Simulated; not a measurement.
# Calculated records

```xyz
3
Lattice="3.729 0.000 0.000 -1.865 3.230 0.000 0.000 0.000 6.140" Properties=species:S:1:pos:R:3 pbc="T T T" subject="ZrSe2 (P-3m1): phonons and vibrational spectra" method="DFT PBEsol, scalar-relativistic, plane waves, PAW" program="unnamed code" settings_of_one_run="cutoff 420 eV, 12×12×6 k-mesh, Gaussian occupations, smearing width 0.02 eV" cost="3 runs, 74 s in all on 4 threads of Arm Neoverse V2, shared host (the runs of this entry)" notes="The database entry behind the starting cell differs from later determinations by our own check (c about 0.8 % long). These are harmonic frequencies at zero temperature: anharmonic shifts, linewidths and thermal expansion are left out." space_group_after_relaxation_within_0p01_a="P-3m1" volume_per_atom="24.6 Å³" gap_on_the_k_mesh="0.0900 eV" highest_optical_mode_at_the_zone_centre_no_lo_to_term="247 cm⁻¹" lowest_optical_zone_centre_mode="107 cm⁻¹" imaginary_modes_at_gamma_the_only_wavevector_solved="none"
Zr    0.000    0.000    0.000
Se    0.000    2.153    1.587
Se    1.865    1.077    4.552
```

[Logs are printed without paths, hosts, clocks, repeated set-up lines and the standing remarks that a program may print on its own settings, such as how far it seeks lower states.]

[Hosts, paths, dates, database ids (printed as entryN), source tags and the programs' standing remarks are cut or masked in the printed files.]
